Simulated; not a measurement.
# Phonons of HfS2 (P-3m1) against volume

Aim: how do the optical modes of HfS2 (P-3m1) move with volume?

Method: DFT PBEsol+D3(BJ), scalar-relativistic, plane waves, PAW; PAW set soft_1.

Experimental background.

“Stress-Tuned Optical Transitions in Layered 1T-MX2 (M=Hf, Zr, Sn; X=S, Se) Crystals” (2022, pmc:9565717) quotes from earlier work for HfS2, 1T layered (bulk crystal): lattice constant a (a, quoted experimental value) 3.63 Å [Literature value; measurement temperature not stated.]; lattice constant c (c, quoted experimental value) 5.86 Å [Literature value; measurement temperature not stated.].

For HfS2, 1T (CVT-grown single crystal with iodine transport agent, 300 K), “The effect of temperature and excitation energy on Raman scattering in bulk HfS2” (2022, arxiv:2212.05924) gives, by Raman scattering, 1.96 eV excitation: Raman mode (Eg (in-plane) at Gamma) 260.8 cm⁻¹; Raman mode (A1g (out-of-plane) at Gamma) 337.4 cm⁻¹.

**1. The starting structure**

Symmetry: P-3m1, No. 164, trigonal system. Conventional cell: a = 3.640 Å, b = 3.640 Å, c = 6.056 Å, α = 90.00°, β = 90.00°, γ = 120.00°. Nearest to S lie 3 Hf at 2.54 Å. Hf has 6 S at 2.54 Å nearest. Farther neighbours and most contacts between anions are not listed.

**2. Bringing the structure to rest**

The cell and atoms are relaxed, since residual forces and stress would shift the frequencies.

Contents of input.yaml:

```yaml
crystal:
  lattice:
    - [3.63966418, 0.0, 0.0]
    - [-1.81983209, 3.1520416411, 0.0]
    - [0.0, 0.0, 6.05556247]
  atoms:
    - { symbol: S, position: [0.66666667, 0.33333333, 0.76395205] }
    - { symbol: S, position: [0.33333333, 0.66666667, 0.23604795] }
    - { symbol: Hf, position: [0.0, 0.0, 0.0] }
kpoints:
  mp_grid: { grid: [9, 9, 6] }
hamiltonian:
  xc: pbesol
  dispersion: d3bj
  pseudopotentials: { kind: paw, paw: { folder: soft_1 }, xc_functional: pbe }
scf:
  occupations: { method: gaussian, width: 0.02 }
output:
  forces: true
  stress: true
  eigenvalues: true
relax:
  adjacent_minimum: "off"
  f_tol: 0.005
  max_steps: 80
  cell: { stress_tol: 0.05 }
```

Command:

```sh
> dft run input.yaml --threads 4 --pin off --max-ram 10240MiB --backend cpu --events-out ev --progress --plain --runs-dir out
```

Numbers of over 12 decimals in the logs are rounded to 6 here.

What it wrote:

```text
Engine: dft, x86_64-unknown-linux-gnu
Pseudopotentials: kind: paw
Pseudopotential: S, paw, valence charge 6, recommended cutoff 420 eV (normal), soft_1/S.paw
Pseudopotential: Hf, paw, valence charge 26, recommended cutoff 420 eV (normal), soft_1/Hf.paw
Functional definition: PBEsol
  exchange = pbesol_x
  correlation = pbesol_c
Crystal: 3 atoms, lattice volume = 69.472 Å³
Basis set: ecut = 420 eV, 1317 PW (Γ), exchange–correlation on 50×50×90 points (8 copies of the dense FFT grid, shifted against one another)
Bands: 23, of which v1, the nominal top of the filled ones, is band 19 counted from 1 (18 counted from 0)
Symmetry: 12 space group operations
Space group: P-3m1 (ITA 164), of the structure as read, at distance tolerance 4.1e-5 Å
k-points: 62 of 486
Non-local potential: S, projectors of the file, l = 0: 2, l = 1: 2, l = 2: 1
Non-local potential: Hf, projectors of the file, l = 0: 3, l = 1: 2, l = 2: 2, l = 3: 3
PAW form: soft (Blöchl's): semilocal exchange-correlation on the pseudo side does not see the compensation charge
PAW frozen core: S, regenerated for the run's functional, and the local potential with it (the file was generated under x = pbe(κ = 0.804, μ = 0.219515), c = pbe(β = 0.066725))
PAW frozen core: Hf, regenerated for the run's functional, and the local potential with it (the file was generated under x = pbe(κ = 0.804, μ = 0.219515), c = pbe(β = 0.066725))
PAW one-centre angular grid: S, 110 points (default); XC on 64 Gauss nodes
PAW one-centre angular grid: Hf, 590 points (default); XC on 64 Gauss nodes
Initial density: superposition of atomic densities (chi_scale 0.1, normalization cell, long waves kept (reshape's long-wave potential 0.09 eV rms))
Initial wavefunctions: pseudopotential atomic-orbital guess
Functional: x = pbesol(κ = 0.804, μ = 0.123457), c = pbesol(β = 0.046)
SCF iter   1: F=—  HF=-17375.847312 eV  |F-HF|=—  |Δ(HF+E_count)|=         —  Δρ=6.00e-2  dr2=7.44e0  ethr=3.10e-3  ⟨swp⟩=6.2  Hψ=6742  notcnv=0
preconditioner: auto → Resta (q_TF=auto, 2.467 Å⁻¹)  ε∞=4.9  [insulator: Δε(μ)=0.547 eV  Ē_g=12.306 eV  σ=0.020 eV  W_gap=1.00  n_scr=22 (ndim 8)  ℏωp=24.4 eV  f_vac=0.057  D(μ)=0.00/eV (n_scr^D=0)  ε∞_Penn≈4.9]
SCF iter   2: F=—  HF=-17374.411517 eV  |F-HF|=—  |Δ(HF+E_count)|=    1.44e0  Δρ=2.25e-2  dr2=5.84e-1  ethr=3.10e-3  ⟨swp⟩=3.3  Hψ=3522  notcnv=0
SCF iter   3: F=—  HF=-17374.240236 eV  |F-HF|=—  |Δ(HF+E_count)|=   1.71e-1  Δρ=1.13e-2  dr2=1.31e-1  ethr=1.54e-3  ⟨swp⟩=2.0  Hψ=2601  notcnv=0
SCF iter   4: F=—  HF=-17374.211539 eV  |F-HF|=—  |Δ(HF+E_count)|=   2.87e-2  Δρ=5.26e-3  dr2=2.11e-2  ethr=3.43e-4  ⟨swp⟩=2.6  Hψ=2898  notcnv=0
SCF iter   5: F=—  HF=-17374.211150 eV  |F-HF|=—  |Δ(HF+E_count)|=   3.88e-4  Δρ=1.77e-3  dr2=2.62e-3  ethr=5.55e-5  ⟨swp⟩=2.0  Hψ=2582  notcnv=0
SCF iter   6: F=—  HF=-17374.212284 eV  |F-HF|=—  |Δ(HF+E_count)|=   1.13e-3  Δρ=4.38e-4  dr2=1.98e-4  ethr=6.89e-6  ⟨swp⟩=2.0  Hψ=2601  notcnv=0
SCF iter   7: F=—  HF=-17374.212568 eV  |F-HF|=—  |Δ(HF+E_count)|=   2.84e-4  Δρ=1.12e-4  dr2=1.87e-5  ethr=5.20e-7  ⟨swp⟩=2.0  Hψ=2640  notcnv=0
SCF iter   8: F=—  HF=-17374.212598 eV  |F-HF|=—  |Δ(HF+E_count)|=   3.08e-5  Δρ=2.80e-5  dr2=6.22e-7  ethr=4.91e-8  ⟨swp⟩=2.0  Hψ=2356  notcnv=0
SCF iter   9: F=-17374.212600 eV  HF=-17374.212600 eV  |F-HF|=1.10e-7  |Δ(HF+E_count)|=   1.23e-6  Δρ=8.27e-6  dr2=6.50e-8  ethr=2.63e-10  ⟨swp⟩=8.5  Hψ=8079  notcnv=0
SCF 1 converged in 9 iterations: F = -17374.212600 eV  dr2 = 6.50e-8
  greatest PAW one-centre occupation: 0.998 electrons in one spin orbital (limit 2), on the Hf atom at site 2 (counted from 0), in its partial waves of l = 0
relax step   1: F+E_penalty+E_count = -17374.21259979 eV  Δ(F+E_penalty+E_count) = +0.000e0 eV  max|allowed force component| = 3.067e-3 eV/Å  Δτ_max = 0.0000 Å  P = -3.563 GPa  Ω = 69.472 Å³  (9 SCF iters, dr2 threshold 1.00e-7 eV, accepted)
Crystal: 3 atoms, lattice volume = 60.047 Å³
Basis set: ecut = 420 eV, 1141 PW (Γ), exchange–correlation on 50×50×90 points (8 copies of the dense FFT grid, shifted against one another)
Initial density: handed on by an earlier stage of this run
Initial wavefunctions: those handed on with the density
iter 1 solved again at ethr=1.86e-3 eV; its pass at ethr=3.10e-3 eV (dr2=7.06e-1 eV) is discarded
SCF iter   1: F=—  HF=-17374.425580 eV  |F-HF|=—  |Δ(HF+E_count)|=         —  Δρ=1.70e-2  dr2=7.21e-1  ethr=1.86e-3  ⟨swp⟩=1.0  Hψ=8815  notcnv=0
preconditioner: auto → Resta (q_TF=auto, 2.528 Å⁻¹)  ε∞=5.9  [insulator: Δε(μ)=0.179 eV  Ē_g=11.834 eV  σ=0.020 eV  W_gap=1.00  n_scr=22 (ndim 8)  ℏωp=26.2 eV  f_vac=0.015  D(μ)=0.00/eV (n_scr^D=0)  ε∞_Penn≈5.9]
SCF iter   2: F=—  HF=-17374.291038 eV  |F-HF|=—  |Δ(HF+E_count)|=   1.35e-1  Δρ=6.54e-3  dr2=6.23e-2  ethr=1.86e-3  ⟨swp⟩=2.8  Hψ=2072  notcnv=0
SCF iter   3: F=—  HF=-17374.275137 eV  |F-HF|=—  |Δ(HF+E_count)|=   1.59e-2  Δρ=2.71e-3  dr2=1.07e-2  ethr=1.64e-4  ⟨swp⟩=2.2  Hψ=2608  notcnv=0
SCF iter   4: F=—  HF=-17374.272392 eV  |F-HF|=—  |Δ(HF+E_count)|=   2.75e-3  Δρ=1.69e-3  dr2=2.33e-3  ethr=2.81e-5  ⟨swp⟩=2.9  Hψ=2716  notcnv=0
SCF iter   5: F=—  HF=-17374.271959 eV  |F-HF|=—  |Δ(HF+E_count)|=   4.33e-4  Δρ=6.23e-4  dr2=2.63e-4  ethr=6.12e-6  ⟨swp⟩=2.0  Hψ=2382  notcnv=0
SCF iter   6: F=—  HF=-17374.272048 eV  |F-HF|=—  |Δ(HF+E_count)|=   8.88e-5  Δρ=1.37e-4  dr2=1.04e-5  ethr=6.92e-7  ⟨swp⟩=2.0  Hψ=2216  notcnv=0
SCF iter   7: F=—  HF=-17374.272061 eV  |F-HF|=—  |Δ(HF+E_count)|=   1.31e-5  Δρ=2.58e-5  dr2=6.12e-7  ethr=2.75e-8  ⟨swp⟩=2.0  Hψ=2600  notcnv=0
SCF iter   8: F=-17374.272062 eV  HF=-17374.272062 eV  |F-HF|=1.18e-8  |Δ(HF+E_count)|=   4.96e-7  Δρ=6.97e-6  dr2=4.35e-8  ethr=7.89e-10  ⟨swp⟩=7.1  Hψ=7265  notcnv=0
SCF 2 converged in 8 iterations: F = -17374.272062 eV  dr2 = 4.35e-8
relax step   2: F+E_penalty+E_count = -17374.27206165 eV  Δ(F+E_penalty+E_count) = -5.946e-2 eV  max|allowed force component| = 2.842e-1 eV/Å  Δτ_max = 0.1701 Å  P = +0.772 GPa  Ω = 60.047 Å³  energy of the carried Pulay correction = +2.274e-3 eV  (8 SCF iters, dr2 threshold 3.00e-7 eV, accepted)
Crystal: 3 atoms, lattice volume = 61.249 Å³
Basis set: ecut = 420 eV, 1177 PW (Γ), exchange–correlation on 50×50×90 points (8 copies of the dense FFT grid, shifted against one another)
iter 1 solved again at ethr=1.10e-4 eV; its pass at ethr=3.10e-3 eV (dr2=4.19e-2 eV) is discarded
SCF iter   1: F=—  HF=-17374.326418 eV  |F-HF|=—  |Δ(HF+E_count)|=         —  Δρ=4.38e-3  dr2=4.07e-2  ethr=1.10e-4  ⟨swp⟩=2.0  Hψ=10995  notcnv=0
preconditioner: auto → Resta (q_TF=auto, 2.520 Å⁻¹)  ε∞=5.9  [insulator: Δε(μ)=0.594 eV  Ē_g=11.754 eV  σ=0.020 eV  W_gap=1.00  n_scr=22 (ndim 8)  ℏωp=26.0 eV  f_vac=0.023  D(μ)=0.00/eV (n_scr^D=0)  ε∞_Penn≈5.9]
SCF iter   2: F=—  HF=-17374.318750 eV  |F-HF|=—  |Δ(HF+E_count)|=   7.67e-3  Δρ=1.67e-3  dr2=3.81e-3  ethr=1.07e-4  ⟨swp⟩=2.8  Hψ=2074  notcnv=0
SCF iter   3: F=—  HF=-17374.318247 eV  |F-HF|=—  |Δ(HF+E_count)|=   5.03e-4  Δρ=6.89e-4  dr2=3.36e-4  ethr=1.00e-5  ⟨swp⟩=2.0  Hψ=2350  notcnv=0
SCF iter   4: F=—  HF=-17374.318243 eV  |F-HF|=—  |Δ(HF+E_count)|=   4.10e-6  Δρ=3.90e-4  dr2=1.05e-4  ethr=8.83e-7  ⟨swp⟩=2.6  Hψ=2959  notcnv=0
SCF iter   5: F=—  HF=-17374.318235 eV  |F-HF|=—  |Δ(HF+E_count)|=   8.30e-6  Δρ=1.05e-4  dr2=1.26e-5  ethr=2.75e-7  ⟨swp⟩=2.2  Hψ=2528  notcnv=0
SCF iter   6: F=—  HF=-17374.318235 eV  |F-HF|=—  |Δ(HF+E_count)|=   1.29e-7  Δρ=3.89e-5  dr2=7.47e-7  ethr=3.31e-8  ⟨swp⟩=2.0  Hψ=2459  notcnv=0
SCF iter   7: F=-17374.318236 eV  HF=-17374.318236 eV  |F-HF|=4.59e-8  |Δ(HF+E_count)|=   8.85e-7  Δρ=8.05e-6  dr2=1.25e-7  ethr=7.89e-10  ⟨swp⟩=8.8  Hψ=9224  notcnv=0
SCF 3 converged in 7 iterations: F = -17374.318236 eV  dr2 = 1.25e-7
relax step   3: F+E_penalty+E_count = -17374.31823579 eV  Δ(F+E_penalty+E_count) = -4.617e-2 eV  max|allowed force component| = 8.810e-2 eV/Å  Δτ_max = 0.0186 Å  P = -0.451 GPa  Ω = 61.249 Å³  energy of the carried Pulay correction = +1.949e-3 eV  (7 SCF iters, dr2 threshold 3.00e-7 eV, accepted)
[...]
relax step   4: F+E_penalty+E_count = -17374.32028233 eV  Δ(F+E_penalty+E_count) = -2.047e-3 eV  max|allowed force component| = 1.725e-2 eV/Å  Δτ_max = 0.0132 Å  P = +0.168 GPa  Ω = 60.435 Å³  energy of the carried Pulay correction = +2.150e-3 eV  (7 SCF iters, dr2 threshold 3.00e-7 eV, accepted)
[...]
relax step   5: F+E_penalty+E_count = -17374.32018651 eV  Δ(F+E_penalty+E_count) = +9.582e-5 eV  max|allowed force component| = 6.976e-2 eV/Å  Δτ_max = 0.0150 Å  P = +0.390 GPa  Ω = 60.817 Å³  energy of the carried Pulay correction = +2.054e-3 eV  (6 SCF iters, dr2 threshold 1.54e-7 eV, rejected (line search))
[...]
relax step   6: F+E_penalty+E_count = -17374.32056938 eV  Δ(F+E_penalty+E_count) = -2.870e-4 eV  max|allowed force component| = 5.341e-3 eV/Å  Δτ_max = 0.0058 Å  P = +0.051 GPa  Ω = 60.691 Å³  energy of the carried Pulay correction = +2.085e-3 eV  (9 SCF iters, accepted)
[...]
relax step   7: F+E_penalty+E_count = -17374.32058916 eV  Δ(F+E_penalty+E_count) = -1.978e-5 eV  max|allowed force component| = 4.259e-4 eV/Å  Δτ_max = 0.0029 Å  P = +0.003 GPa  Ω = 60.815 Å³  energy of the carried Pulay correction = +2.054e-3 eV  (6 SCF iters, dr2 threshold 2.32e-8 eV, accepted)
Basis set: ecut = 420 eV, 1153 PW (Γ), exchange–correlation on 48×48×80 points (8 copies of the dense FFT grid, shifted against one another)
Initial wavefunctions: pseudopotential atomic-orbital guess (no wavefunctions were taken with the density)
iter 1 solved again at ethr=1.06e-6 eV; its pass at ethr=3.10e-3 eV (dr2=4.03e-4 eV) is discarded
SCF iter   1: F=—  HF=-17374.319093 eV  |F-HF|=—  |Δ(HF+E_count)|=         —  Δρ=1.12e-4  dr2=9.07e-7  ethr=1.06e-6  ⟨swp⟩=3.8  Hψ=10682  notcnv=0
eigensolver tolerance schedule: the retry pair's looser diagonalisation over-reported the residual by 443.57 of it (diagonalisation noise at 0.18 of the residual, at the tolerance the schedule requests for it); recorded, not acted on — ethr = c·dr2/N_el stays at c = 1.0e-1
preconditioner: auto → Resta (q_TF=auto, 2.523 Å⁻¹)  ε∞=5.9  [insulator: Δε(μ)=0.491 eV  Ē_g=11.764 eV  σ=0.020 eV  W_gap=1.00  n_scr=22 (ndim 8)  ℏωp=26.1 eV  f_vac=0.019  D(μ)=0.00/eV (n_scr^D=0)  ε∞_Penn≈5.9]
SCF iter   2: F=—  HF=-17374.319077 eV  |F-HF|=—  |Δ(HF+E_count)|=   1.59e-5  Δρ=8.80e-5  dr2=2.26e-6  ethr=2.39e-9  ⟨swp⟩=3.1  Hψ=3466  notcnv=0
SCF iter   3: F=—  HF=-17374.319077 eV  |F-HF|=—  |Δ(HF+E_count)|=   1.32e-9  Δρ=4.27e-5  dr2=2.94e-7  ethr=2.39e-9  ⟨swp⟩=2.0  Hψ=2569  notcnv=0
SCF iter   4: F=—  HF=-17374.319077 eV  |F-HF|=—  |Δ(HF+E_count)|=   2.00e-7  Δρ=1.49e-5  dr2=4.73e-8  ethr=7.74e-10  ⟨swp⟩=3.0  Hψ=2770  notcnv=0
SCF iter   5: F=—  HF=-17374.319077 eV  |F-HF|=—  |Δ(HF+E_count)|=   2.91e-8  Δρ=3.20e-6  dr2=1.67e-9  ethr=1.24e-10  ⟨swp⟩=2.6  Hψ=2790  notcnv=0
SCF iter   6: F=—  HF=-17374.319077 eV  |F-HF|=—  |Δ(HF+E_count)|=   2.58e-9  Δρ=5.88e-7  dr2=5.69e-11  ethr=4.39e-12  ⟨swp⟩=2.0  Hψ=2604  notcnv=0
SCF iter   7: F=-17374.319077 eV  HF=-17374.319077 eV  |F-HF|=0.00e0  |Δ(HF+E_count)|=  1.02e-10  Δρ=9.83e-8  dr2=5.59e-12  ethr=1.00e-12  ⟨swp⟩=6.9  Hψ=7494  notcnv=0
SCF 8 converged in 7 iterations: F = -17374.319077 eV  dr2 = 5.59e-12
relax step   8: F+E_penalty+E_count = -17374.31907681 eV  Δ(F+E_penalty+E_count) = +1.512e-3 eV  max|allowed force component| = 3.990e-4 eV/Å  Δτ_max = 0.0000 Å  P = -0.007 GPa  Ω = 60.815 Å³  stress off target by 7.89e-3 GPa  SCF on the basis re-selected at this cell (its energy is not comparable with the rows above)  (7 SCF iters)
basis re-selected at this cell: Δ(F+E_penalty+E_count) = +1.512e-3 eV, ΔP = -0.011 GPa vs the last step (what re-selecting the basis moved, of the pressure what is left beyond the Pulay correction that the steps carried, after the strain that the cell walked since its last selection, with what the two solves' SCF thresholds leave and, on support functions, any second-order correction that the steps lacked; it is no measure of the basis error at this ecutwfc). The dense FFT grid was sized anew with the basis: this SCF ran on 24×24×40 points, the steps before it on 25×25×45, so part of this shift can come from that change (see relax.cell in the input reference). [rest of the remark cut]
SCF converged after 7 iterations
Free energy (F): -17374.319077 eV
Harris-Foulkes:  -17374.319077 eV  (|F-HF|=0.00e0)
Internal energy: -17374.319077 eV  (E = F + TS)
E sigma→0 (E₀):  -17374.319077 eV
Fermi energy:    10.426670 eV
--- Per-component energies (eV) ---
  E_band       = -177.059858
  E_kinetic    = 619.137583
  E_local      = -9009.498531  (includes V_loc(G=0)·N_el)
  E_nonlocal   = 137.436244
  E_hartree    = 4289.530241
  E_xc         = -441.066188
  E_vxc        = -420.383075  (∫ρ·V_xc dr)
  E_paw        = -8761.802181  (= ΣΔE_a)
  E_vpaw       = -82.812777  (= ΣTr[D̂ρ^β])
  E_aug_tail   = 0.000086  (compensation charges beyond the density's cutoff)
  E_ewald      = -4208.420868
  E_disp       = -1.010418  (pairwise vdW)
  E_core_change = 1.374955  (= ΣΔE_core)
  E_smearing   = -0.000000  (= −TS)
  E_closure    = 0.000000  (closes the sum)
  Σ components = -17374.319077   (vs F -17374.319077, Δ=0.00e0)
--- Forces (eV/Å), atoms counted from 1 ---
  atom   1  S     -0.00000000     0.00000000    -0.00039904
  atom   2  S      0.00000000    -0.00000000     0.00039904
  atom   3  Hf    -0.00000000     0.00000000     0.00000000
  max |Σ_I F_I| component: 9.25e-18 eV/Å
--- Stress (GPa, compression-positive) ---
       -0.007892       0.000000       0.000000
        0.000000      -0.007892      -0.000000
        0.000000      -0.000000      -0.006653
  P = ⅓ Tr σ = -0.0075 GPa (-0.075 kbar)
--- Band table (eV; the first three rows and the last of 62) ---
  k-point 0: bands = [... 15 lower, 7.0122, 9.8936, 9.8936, 10.1820, 11.7985, 11.7985, 12.2686, 15.0560]
  k-point 1: bands = [... 15 lower, 7.0321, 9.5573, 9.8226, 9.8226, 11.7773, 11.7773, 12.4625, 15.2330]
  k-point 2: bands = [... 15 lower, 7.0739, 8.3837, 9.6858, 9.6858, 11.7340, 11.7340, 12.6234, 15.6241]
  k-point 61: bands = [... 15 lower, 6.0600, 7.2317, 7.9783, 7.9783, 12.7448, 13.0427, 13.0427, 16.4720]
--- Relaxed structure (7 steps of the walk, 6 accepted, 1 SCFs on fresh bases) ---
  F+E_penalty+E_count = -17374.31907681 eV   max|allowed force component| = 3.990e-4 eV/Å   (the final SCF, on the basis selected at the relaxed cell)
  cell:  # Å, volume = 60.8151 Å³
    - [3.548422, 0, -2.803715252015415e-17]
    - [-1.774211, 3.073023, 1.4018576260077083e-17]
    - [-4.6647360902226064e-17, 0, 5.577126]
  atoms:
    - { symbol: S, position: [0.666667, 0.333333, 0.738181] }
    - { symbol: S, position: [0.333333, 0.666667, 0.261819] }
    - { symbol: Hf, position: [0, 0, 0] }
```

Run time: 10 s. Hardware: 4 threads of Intel Xeon Platinum 8375C at 2.90GHz (Ice Lake), shared host; peak memory 0.51 GiB.

Step by step:

```csv
step,energy less that of the first step (eV),largest force component (eV/Å),pressure (GPa),volume (Å³)
1,0.0000,0.0031,-3.56,69.47
2,-0.0595,0.2842,0.77,60.05
3,-0.1056,0.0881,-0.45,61.25
4,-0.1077,0.0173,0.17,60.44
5,-0.1076,0.0698,0.39,60.82
6,-0.1080,0.0053,0.05,60.69
7,-0.1080,0.0004,0.00,60.82
8*,-0.1065,0.0004,-0.01,60.82
```

Relaxation steps marked * repeat the geometry before them on a plane-wave basis chosen anew for their cell, so energy and pressure can jump there. Relaxation step 5 was tried and not accepted.

Forces are held to the 12 operations that the run works with; a distortion that breaks them can't arise in this run.

```csv
"conventional cell, symmetrised",before,after,change
a (Å),3.640,3.548,-2.5 %
b (Å),3.640,3.548,-2.5 %
c (Å),6.056,5.577,-7.9 %
volume (Å³/atom),23.16,20.27,-12.5 %
```

The atoms that moved most (Å, as changes of fractional coordinates times the final cell):

```csv
atom,dx,dy,dz,length
S1,0.000,0.000,-0.144,0.144
S2,0.000,0.000,0.144,0.144
```

The relaxed structure:

```
S Hf
1.0
     3.54842    0.00000    0.00000
    -1.77421    3.07302    0.00000
     0.00000    0.00000    5.57713
S Hf
2 1
Direct
  0.66667 0.33333 0.73818
  0.33333 0.66667 0.26182
  0.00000 0.00000 0.00000
```

This step gave:

| Quantity | Value |
| --- | --- |
| pressure | -0.007479 GPa |
| gap on the k-mesh | 0.4907 eV |
| volume per atom | 20.27 Å³ |

In this step the volume went from 23.16 to 20.27 Å³/atom.

**3. Bringing the structure to rest**

The relaxation is repeated from its end, on the mesh and smearing that suit the cell and gap now reached.

input.yaml, the sections that differ from step 2:

```yaml
crystal:
  lattice:
    - [3.5484216755, 0.0, 0.0]
    - [-1.7742108377, 3.0730233143, 0.0]
    - [0.0, 0.0, 5.57712586]
  atoms:
    - { symbol: S, position: [0.6666666667, 0.3333333333, 0.7381814533] }
    - { symbol: S, position: [0.3333333333, 0.6666666667, 0.2618185467] }
    - { symbol: Hf, position: [0.0, 0.0, 0.0] }
kpoints:
  mp_grid: { grid: [12, 12, 6] }
# hamiltonian, scf, output, relax: as in step 2
```

What it wrote:

```text
[...]
Crystal: 3 atoms, lattice volume = 60.815 Å³
Basis set: ecut = 420 eV, 1153 PW (Γ), exchange–correlation on 48×48×80 points (8 copies of the dense FFT grid, shifted against one another)
Bands: 23, of which v1, the nominal top of the filled ones, is band 19 counted from 1 (18 counted from 0)
Symmetry: 12 space group operations
[...]
k-points: 100 of 864
[...]
--- Relaxed structure (1 steps of the walk, 1 accepted, 1 SCFs on fresh bases) ---
[...]
cell:  # Å, volume = 60.8151 Å³
    - [3.548422, -2.8867458300032802e-11, 0.0]
    - [-1.774211, 3.073023, 0.0]
    - [0.0, 0.0, 5.57712586]
  atoms:
    - { symbol: S, position: [0.666667, 0.333333, 0.7381814533] }
    - { symbol: S, position: [0.333333, 0.666667, 0.2618185467] }
    - { symbol: Hf, position: [0.0, 0.0, 0.0] }
[key lines of the parts left out:]
SCF converged after 6 iterations
Free energy (F): -17374.320332 eV
Fermi energy:    10.405239 eV
P = ⅓ Tr σ = -0.0222 GPa (-0.222 kbar)
```

Elapsed: 3.7 s, on 4 threads; peak memory 0.52 GiB.

Little changed from the start: no atom moved by 0.005 Å and no cell edge by 0.1 %.

This step gave:

* pressure: -0.02223 GPa
* gap on the k-mesh: 0.4487 eV

In this step the volume went from 20.27 to 20.27 Å³/atom.

(Continued in part 2 of 3.)

[Logs are printed without paths, hosts, clocks, repeated set-up lines and the standing remarks that a program may print on its own settings, such as how far it seeks lower states.]

[Hosts, paths, dates, database ids (printed as entryN), source tags and the programs' standing remarks are cut or masked in the printed files.]
